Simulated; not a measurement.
**Collinear magnetic orders of MnAs**

A self-consistent run ends on one state, which hangs on the start. Several orders of MnAs are therefore started and their energies compared.

Calculated with an electronic-structure code; PBEsol; plane-wave spin-polarised DFT, collinear, default PAW files, self-consistent single point.

**Measured values to reproduce.**

For MnAs, hexagonal NiAs-type (stoichiometric single crystal from earlier work, 0 K), “Tunable Second-Order Structural Transition in As-Deficient MnAs” (2024, arxiv:2408.07781) quotes earlier work: moment (saturation moment per Mn at 0 K, earlier single crystal) 3.4 ± 0.03 μB [literature value quoted from ref. [15]; 0 K value is necessarily extrapolated].

This is a report of a sequence of runs, with most program output left out.

The database entry behind the starting cell differs from later determinations by our own check (0.1 to 0.3 % short, probably kX units), so it need not match the best structure at ambient conditions.

In doubt: couplings from runs with rigid moments are approximate, which bears on exchange couplings and what follows from them.

## 1. The starting structure

The structure is hexagonal, space group P6_3/mmc (No. 194). Conventional cell: a = 3.710 Å, b = 3.710 Å, c = 5.691 Å, α = 90.00°, β = 90.00°, γ = 120.00°. Nearest to Mn lie 6 As at 2.57 Å and 2 Mn at 2.85 Å. Nearest to As lie 6 Mn at 2.57 Å. Farther neighbours are not listed.

Structure file:

```cif
data_structure
_symmetry_space_group_name_H-M 'P6_3/mmc'
_symmetry_Int_Tables_number 194
_cell_length_a 3.7100
_cell_length_b 3.7100
_cell_length_c 5.6910
_cell_angle_alpha 90.000
_cell_angle_beta 90.000
_cell_angle_gamma 120.000
_cell_volume 67.84
loop_
_atom_site_label
_atom_site_type_symbol
_atom_site_symmetry_multiplicity
_atom_site_Wyckoff_symbol
_atom_site_fract_x
_atom_site_fract_y
_atom_site_fract_z
_atom_site_occupancy
Mn1 Mn 2 a 0.00000 0.00000 0.00000 1
As1 As 2 c 0.33333 0.66667 0.25000 1
```

## 2. Order 1, typed as ferro ++

The first start has every moment pointing the same way.

Input file input.yaml:

```yaml
crystal:
  lattice:
    - [3.71, 0.0, 0.0]
    - [-1.855, 3.212954248, 0.0]
    - [0.0, 0.0, 5.691]
  atoms:
    - { symbol: Mn, position: [0.0, 0.0, 0.0], spin: 3.5 }
    - { symbol: Mn, position: [0.0, 0.0, 0.5], spin: 3.5 }
    - { symbol: As, position: [0.3333333333, 0.6666666667, 0.25] }
    - { symbol: As, position: [0.6666666667, 0.3333333333, 0.75] }
magnetization:
  spin_polarized: true
kpoints:
  mp_grid: { grid: [14, 14, 8] }
hamiltonian:
  xc: pbesol
scf:
  occupations: { method: fermi_dirac, width: 0.05 }
  lower_state_search: "off"
checkpoint:
  write: ground.run
  compress: false
  write_wavefunctions: false
  write_every: 100000
```

On the command line:

```sh
> dft run input.yaml --threads 4 --pin off --max-ram 8192MiB --backend cpu --events-out ev --progress --plain --runs-dir out
```

Wall time 8.5 s (4 threads of Arm Neoverse V2, shared host); peak memory 0.76 GiB.

Site moment by atom:

```csv
atom,site moment (μB)
Mn1,3.11
Mn2,3.11
As3,-0.12
As4,-0.12
```

The run ends ferromagnetic, with moments up to 3.11 μB.

## 3. Order 2, typed as antiferro +−

Now an order with opposed moments, at the same cutoff and smearing.

input.yaml, the sections that differ from step 2:

```yaml
crystal:
  lattice:
    - [3.71, 0.0, 0.0]
    - [-1.855, 3.212954248, 0.0]
    - [0.0, 0.0, 5.691]
  atoms:
    - { symbol: Mn, position: [0.0, 0.0, 0.0], spin: 3.5 }
    - { symbol: Mn, position: [0.0, 0.0, 0.5], spin: -3.5 }
    - { symbol: As, position: [0.3333333333, 0.6666666667, 0.25] }
    - { symbol: As, position: [0.6666666667, 0.3333333333, 0.75] }
output:
  write_density: true
  write_potential: true
  elf: true
  volumetric_format: npy
# magnetization, kpoints, hamiltonian, scf, checkpoint: as in step 2
```

Wall time 18 s (4 threads); peak memory 0.94 GiB.

Site moment by atom:

```csv
atom,site moment (μB)
Mn1,2.96
Mn2,-2.96
As3,0.00
As4,0.00
```

The run ends antiferromagnetic, with moments up to 2.96 μB, 33.7 meV an atom above the first run in free energy.

Spin density in the ac plane at fractional y = 0.000, with atoms of Mn within 0.2 Å of it.

Values in e/Å³, 21 rows by 14 columns, each cell a mean:
```
 3.9  2.4  0.9  0.2  0.1  0.0  0.0  0.0  0.0  0.0  0.1  0.3  1.2  2.9
 1.5  1.0  0.4  0.1  0.0  0.0  0.0  0.0  0.0  0.0  0.1  0.2  0.5  1.1
 0.4  0.3  0.1  0.1  0.0  0.0  0.0  0.0  0.0  0.0  0.0  0.1  0.2  0.3
 0.1  0.1  0.0  0.0  0.0  0.0  0.0  0.0  0.0  0.0  0.0  0.0  0.1  0.1
 0.0  0.0  0.0  0.0  0.0  0.0  0.0  0.0  0.0  0.0  0.0  0.0  0.0  0.0
 0.0  0.0  0.0  0.0  0.0  0.0  0.0  0.0  0.0  0.0  0.0  0.0  0.0  0.0
-0.1 -0.1 -0.1  0.0  0.0  0.0  0.0  0.0  0.0  0.0  0.0  0.0 -0.1 -0.1
-0.5 -0.3 -0.2 -0.1  0.0  0.0  0.0  0.0  0.0  0.0  0.0 -0.1 -0.2 -0.4
-2.1 -1.3 -0.5 -0.1 -0.1  0.0  0.0  0.0  0.0  0.0 -0.1 -0.2 -0.6 -1.5
-4.6 -2.9 -1.0 -0.2 -0.1  0.0  0.0  0.0  0.0  0.0 -0.1 -0.4 -1.4 -3.4
-5.2 -3.3 -1.1 -0.3 -0.1  0.0  0.0  0.0  0.0  0.0 -0.1 -0.4 -1.5 -3.8
-2.6 -1.6 -0.6 -0.2 -0.1  0.0  0.0  0.0  0.0  0.0 -0.1 -0.3 -0.8 -1.9
-0.8 -0.5 -0.2 -0.1  0.0  0.0  0.0  0.0  0.0  0.0  0.0 -0.1 -0.3 -0.6
-0.2 -0.1 -0.1  0.0  0.0  0.0  0.0  0.0  0.0  0.0  0.0  0.0 -0.1 -0.2
-0.1  0.0  0.0  0.0  0.0  0.0  0.0  0.0  0.0  0.0  0.0  0.0  0.0  0.0
 0.0  0.0  0.0  0.0  0.0  0.0  0.0  0.0  0.0  0.0  0.0  0.0  0.0  0.0
 0.1  0.1  0.0  0.0  0.0  0.0  0.0  0.0  0.0  0.0  0.0  0.0  0.0  0.1
 0.3  0.2  0.1  0.0  0.0  0.0  0.0  0.0  0.0  0.0  0.0  0.1  0.1  0.2
 1.1  0.7  0.3  0.1  0.0  0.0  0.0  0.0  0.0  0.0  0.0  0.1  0.4  0.8
 3.3  2.1  0.7  0.2  0.1  0.0  0.0  0.0  0.0  0.0  0.1  0.3  1.0  2.4
 5.5  3.5  1.2  0.3  0.1  0.0  0.0  0.0  0.0  0.0  0.1  0.4  1.6  4.0
```
Columns run along a (3.7 Å), rows up along c (5.7 Å). Atoms in or near the plane, at fractional coordinates: Mn at (0.00, 0.00), Mn at (0.00, 0.50).

Valence density in the ac plane at fractional y = 0.000, with atoms of Mn within 0.2 Å of it. It is the smooth field of the valence electrons, not physical close to the nuclei.

Values in e/Å³, 21 rows by 14 columns, each cell a mean:
```
19 12  4  1  0  0  0  0  0  0  0  1  6 14
 7  5  2  0  0  0  0  0  0  0  0  1  2  5
 1  1  1  0  0  0  0  0  0  0  0  0  1  1
 0  0  0  0  0  0  0  0  0  0  0  0  0  0
 0  0  0  0  0  0  0  0  0  0  0  0  0  0
 0  0  0  0  0  0  0  0  0  0  0  0  0  0
 0  0  0  0  0  0  0  0  0  0  0  0  0  0
 2  1  1  0  0  0  0  0  0  0  0  0  1  1
10  6  2  1  0  0  0  0  0  0  0  1  3  7
22 14  5  1  0  0  0  0  0  0  0  1  6 16
24 16  5  1  0  0  0  0  0  0  0  2  7 18
13  8  3  1  0  0  0  0  0  0  0  1  4  9
 4  2  1  0  0  0  0  0  0  0  0  0  1  3
 1  0  0  0  0  0  0  0  0  0  0  0  0  1
 0  0  0  0  0  0  0  0  0  0  0  0  0  0
 0  0  0  0  0  0  0  0  0  0  0  0  0  0
 0  0  0  0  0  0  0  0  0  0  0  0  0  0
 1  1  0  0  0  0  0  0  0  0  0  0  0  1
 5  3  1  0  0  0  0  0  0  0  0  1  2  4
16 10  4  1  0  0  0  0  0  0  0  1  5 12
26 16  5  1  0  0  0  0  0  0  0  2  8 19
```
Columns run along a (3.7 Å), rows up along c (5.7 Å). Atoms in or near the plane, at fractional coordinates: Mn at (0.00, 0.00), Mn at (0.00, 0.50).

ELF in the ac plane at fractional y = 0.000, with atoms of Mn within 0.2 Å of it. It is the smooth field of the valence electrons, not physical close to the nuclei.

Ten even steps from '_' (0.15) to '@' (0.89), each cell a mean:
```
@@%%==____........____..++%%
**++::__..::------::____--++
....____::==++++====::____..
______::==++++++++++==..____
....::--++++++++++++++--::..
....::--++++++++++++++--....
______::==++++++++++--..____
::..____::========--..____::
##**--____::::--::..__..==**
@@%%++..____......____::**%%
@@%%++..____......____::**@@
%%**--____..::::::..__..==##
==--..__..--======--..__..--
______..--++++++++++--..____
____..--++++++++++++==::..__
....::==++++++++++++++--::..
____..--==++++++++++==::____
______..--==++++++==::______
++==..__..----==--::..__::==
%%##==____..::::::..__..++##
@@%%++..____......____::**@@
```
Columns run along a (3.7 Å), rows up along c (5.7 Å). Atoms in or near the plane, at fractional coordinates: Mn at (0.00, 0.00), Mn at (0.00, 0.50).

## 4. Start 3: antiferro q=(0,1/2,0) +−+−

Wavevectors q are in fractions of the reciprocal vectors of the first cell as typed.

The cell is doubled to 8 atoms to hold this order.

input.yaml, the sections that differ from step 3:

```yaml
crystal:
  lattice:
    - [3.71, 0.0, 0.0]
    - [-3.71, 6.425908496, 0.0]
    - [0.0, 0.0, 5.691]
  atoms:
    - { symbol: Mn, position: [0.0, 0.0, 0.0], spin: 3.5 }
    - { symbol: Mn, position: [0.0, 0.5, 0.0], spin: -3.5 }
    - { symbol: Mn, position: [0.0, 0.0, 0.5], spin: 3.5 }
    - { symbol: Mn, position: [0.0, 0.5, 0.5], spin: -3.5 }
    - { symbol: As, position: [0.3333333333, 0.3333333334, 0.25] }
    - { symbol: As, position: [0.3333333333, 0.8333333333, 0.25] }
    - { symbol: As, position: [0.6666666667, 0.1666666666, 0.75] }
    - { symbol: As, position: [0.6666666667, 0.6666666666, 0.75] }
kpoints:
  mp_grid: { grid: [14, 7, 8] }
# magnetization, hamiltonian, scf, checkpoint: as in step 3
# output: removed
```

It took 75 s on 4 threads; peak memory 2.2 GiB; 4.8 min of CPU time.

Site moment by atom:

```csv
atom,site moment (μB)
Mn1,2.96
Mn2,-2.96
Mn3,2.96
Mn4,-2.96
As5,0.02
As6,-0.02
As7,-0.02
As8,0.02
```

The run ends antiferromagnetic, with moments up to 2.96 μB, 34.1 meV an atom above the first run in free energy.

## 5. Order 4, typed as antiferro q=(0,0,1/2) +−+−

A self-consistent run from these starting moments shows which magnetic state they lead to.

This order needs a doubled cell of 8 atoms.

This run holds the same structure in another cell (b 7.420 → 3.710 Å, c 5.691 → 11.382 Å).

input.yaml, the sections that differ from step 4:

```yaml
crystal:
  lattice:
    - [3.71, 0.0, 0.0]
    - [-1.855, 3.212954248, 0.0]
    - [0.0, 0.0, 11.382]
  atoms:
    - { symbol: Mn, position: [0.0, 0.0, 0.0], spin: 3.5 }
    - { symbol: Mn, position: [0.0, 0.0, 0.5], spin: -3.5 }
    - { symbol: Mn, position: [0.0, 0.0, 0.25], spin: 3.5 }
    - { symbol: Mn, position: [0.0, 0.0, 0.75], spin: -3.5 }
    - { symbol: As, position: [0.3333333333, 0.6666666667, 0.125] }
    - { symbol: As, position: [0.3333333333, 0.6666666667, 0.625] }
    - { symbol: As, position: [0.6666666667, 0.3333333333, 0.375] }
    - { symbol: As, position: [0.6666666667, 0.3333333333, 0.875] }
kpoints:
  mp_grid: { grid: [14, 14, 4] }
# magnetization, hamiltonian, scf, checkpoint: as in step 4
```

It took 26 s on 4 threads; peak memory 1.2 GiB.

The run ends antiferromagnetic, with moments up to 3.04 μB, 7.05 meV an atom above the first run in free energy.

## 6. Start 5: antiferro q=(0,1/2,0) +−−+

The density is converged from the given moments; the state reached depends on that start.

This order needs a doubled cell of 8 atoms.

input.yaml, the sections that differ from step 5:

```yaml
crystal:
  lattice:
    - [3.71, 0.0, 0.0]
    - [-3.71, 6.425908496, 0.0]
    - [0.0, 0.0, 5.691]
  atoms:
    - { symbol: Mn, position: [0.0, 0.0, 0.0], spin: 3.5 }
    - { symbol: Mn, position: [0.0, 0.5, 0.0], spin: -3.5 }
    - { symbol: Mn, position: [0.0, 0.0, 0.5], spin: -3.5 }
    - { symbol: Mn, position: [0.0, 0.5, 0.5], spin: 3.5 }
    - { symbol: As, position: [0.3333333333, 0.3333333334, 0.25] }
    - { symbol: As, position: [0.3333333333, 0.8333333333, 0.25] }
    - { symbol: As, position: [0.6666666667, 0.1666666666, 0.75] }
    - { symbol: As, position: [0.6666666667, 0.6666666666, 0.75] }
kpoints:
  mp_grid: { grid: [14, 7, 8] }
# magnetization, hamiltonian, scf, checkpoint: as in step 5
```

Run time: 31 s. Hardware: 4 threads; peak memory 2 GiB.

The run ends antiferromagnetic, with moments up to 3.09 μB, 49.9 meV an atom above the first run in free energy.

## 7. Order 6, typed as antiferro q=(0,1/2,1/2) +−+−

This order needs a doubled cell of 8 atoms.

This run holds the same structure in another cell (c 5.691 → 6.793 Å, α 90.0 → 56.9°, β 90.0 → 105.8°).

input.yaml, the sections that differ from step 6:

```yaml
crystal:
  lattice:
    - [3.71, 0.0, 0.0]
    - [-3.71, 6.425908496, 0.0]
    - [-1.855, 3.212954248, 5.691]
  atoms:
    - { symbol: Mn, position: [0.0, 0.0, 0.0], spin: 3.5 }
    - { symbol: Mn, position: [0.0, 0.5, 0.0], spin: -3.5 }
    - { symbol: Mn, position: [0.0, 0.75, 0.5], spin: 3.5 }
    - { symbol: Mn, position: [0.0, 0.25, 0.5], spin: -3.5 }
    - { symbol: As, position: [0.3333333333, 0.2083333333, 0.25] }
    - { symbol: As, position: [0.3333333333, 0.7083333333, 0.25] }
    - { symbol: As, position: [0.6666666667, 0.7916666666, 0.75] }
    - { symbol: As, position: [0.6666666667, 0.2916666666, 0.75] }
kpoints:
  mp_grid: { grid: [16, 8, 16] }
# magnetization, hamiltonian, scf, checkpoint: as in step 6
```

Run time: 1.9 min. Hardware: 4 threads; peak memory 3.6 GiB.

The run ends antiferromagnetic, with moments up to 3.05 μB, 46.4 meV an atom above the first run in free energy.

## 8. The states side by side

Lowest of the starts tried; no proof of the ground state. Ranking, by row:

```csv
typed order,final state,order kept,energy over the lowest (meV an atom),energy (meV a magnetic atom),largest moment (μB),net moment (μB a cell),atoms
ferro ++,ferromagnetic,yes,0,0,3.105,6.188,4
"antiferro q=(0,0,1/2) +-+-",antiferromagnetic,yes,7.054,14.11,3.036,0,8
antiferro +-,antiferromagnetic,yes,33.69,67.37,2.959,0,4
"antiferro q=(0,1/2,0) +-+-",antiferromagnetic,yes,34.1,68.21,2.964,0,8
"antiferro q=(0,1/2,1/2) +-+-",antiferromagnetic,yes,46.42,92.83,3.046,0,8
"antiferro q=(0,1/2,0) +--+",antiferromagnetic,yes,49.95,99.89,3.089,0,8
```

## 9. Against a Heisenberg model

Couplings from a run on the lowest state (rigid moments), the nearest shells, then any above a tenth of the largest J:

```
 pair  distance (Å)  mean J (meV)  range within the shell (meV)
Mn–Mn          2.85          31.2                             0
Mn–Mn          3.71          6.49                             0
Mn–Mn          4.68         -1.32                             0
Mn–Mn          5.69         -5.01                             0
Mn–Mn          6.43        -0.817                             0
Mn–Mn          6.79        -0.835                             0
Mn–Mn          7.03          1.25                             0
Mn–Mn          7.42         0.537                             0
```

With E = −Σ J e·e over ordered pairs, summed pair by pair out to 11.35 Å, the orders cost (meV a magnetic atom):

| typed order | self-consistent | from the couplings |
| --- | --- | --- |
| ferro ++ | 0.0 | 0.0 |
| antiferro q=(0,0,1/2) +-+- | 14.1 | 62.2 |
| antiferro +- | 67.4 | 122.2 |
| antiferro q=(0,1/2,0) +-+- | 68.2 | 63.2 |
| antiferro q=(0,1/2,1/2) +-+- | 92.8 | 95.1 |
| antiferro q=(0,1/2,0) +--+ | 99.9 | 168.9 |

## 10. Results

```json
{"lowest state found": "ferromagnetic (typed ferro ++)", "largest site moment in that state": "3.11 μB", "net moment a cell in that state": "6.19 μB", "next state": "antiferromagnetic, 14.1 meV a magnetic atom higher"}
```

Of the runs that finished, the ferromagnetic state from the start «ferro ++» lies lowest, with moments up to 3.11 μB, 14 meV a magnetic atom below the next, an antiferromagnetic state. The moments on Mn change by no more than 5 % between the orders, so they keep their size. The couplings rank the orders otherwise than the self-consistent runs; why was not tested.

**Limits.** The k meshes of the cells are not all equivalent, which blurs small differences. Only free energies at a smearing of 0.05 eV are compared; with states at the Fermi level the differences shift at zero width. Only 6 distinct collinear end states were compared; further patterns, canted and longer-period orders are not in the ranking. Computed site moments are spin alone, and a bulk measurement is set against the net moment of the parallel state; measured ones hold the orbital part as well. The cell is a database entry; whether it is the phase that this substance takes at low temperature was not checked, so the results belong to this structure alone. The program's own search for lower states was off in the run that this rests on.

Comparison with the measured values:

| quantity | measured | PBEsol |
| --- | --- | --- |
| moment (net of the parallel state, a Mn) (μB) | 3.4 | 3.09 (-9.0 %) |

Measured values from arxiv:2408.07781 (2024).

How well it matches: The moment is off by -9.0 %. No cell relaxation is part of this session.

[Logs and program files are shortened in this print: banners, set-up blocks, solver, clock and traceback lines can be left out without a mark of their own.]

[Logs are printed without paths, hosts, clocks, repeated set-up lines and the standing remarks that a program may print on its own settings, such as how far it seeks lower states.]

[Hosts, paths, dates, database ids (printed as entryN), source tags and the programs' standing remarks are cut or masked in the printed files.]

[Where a cell is said to come from a database of computed structures, the database is the Materials Project.]
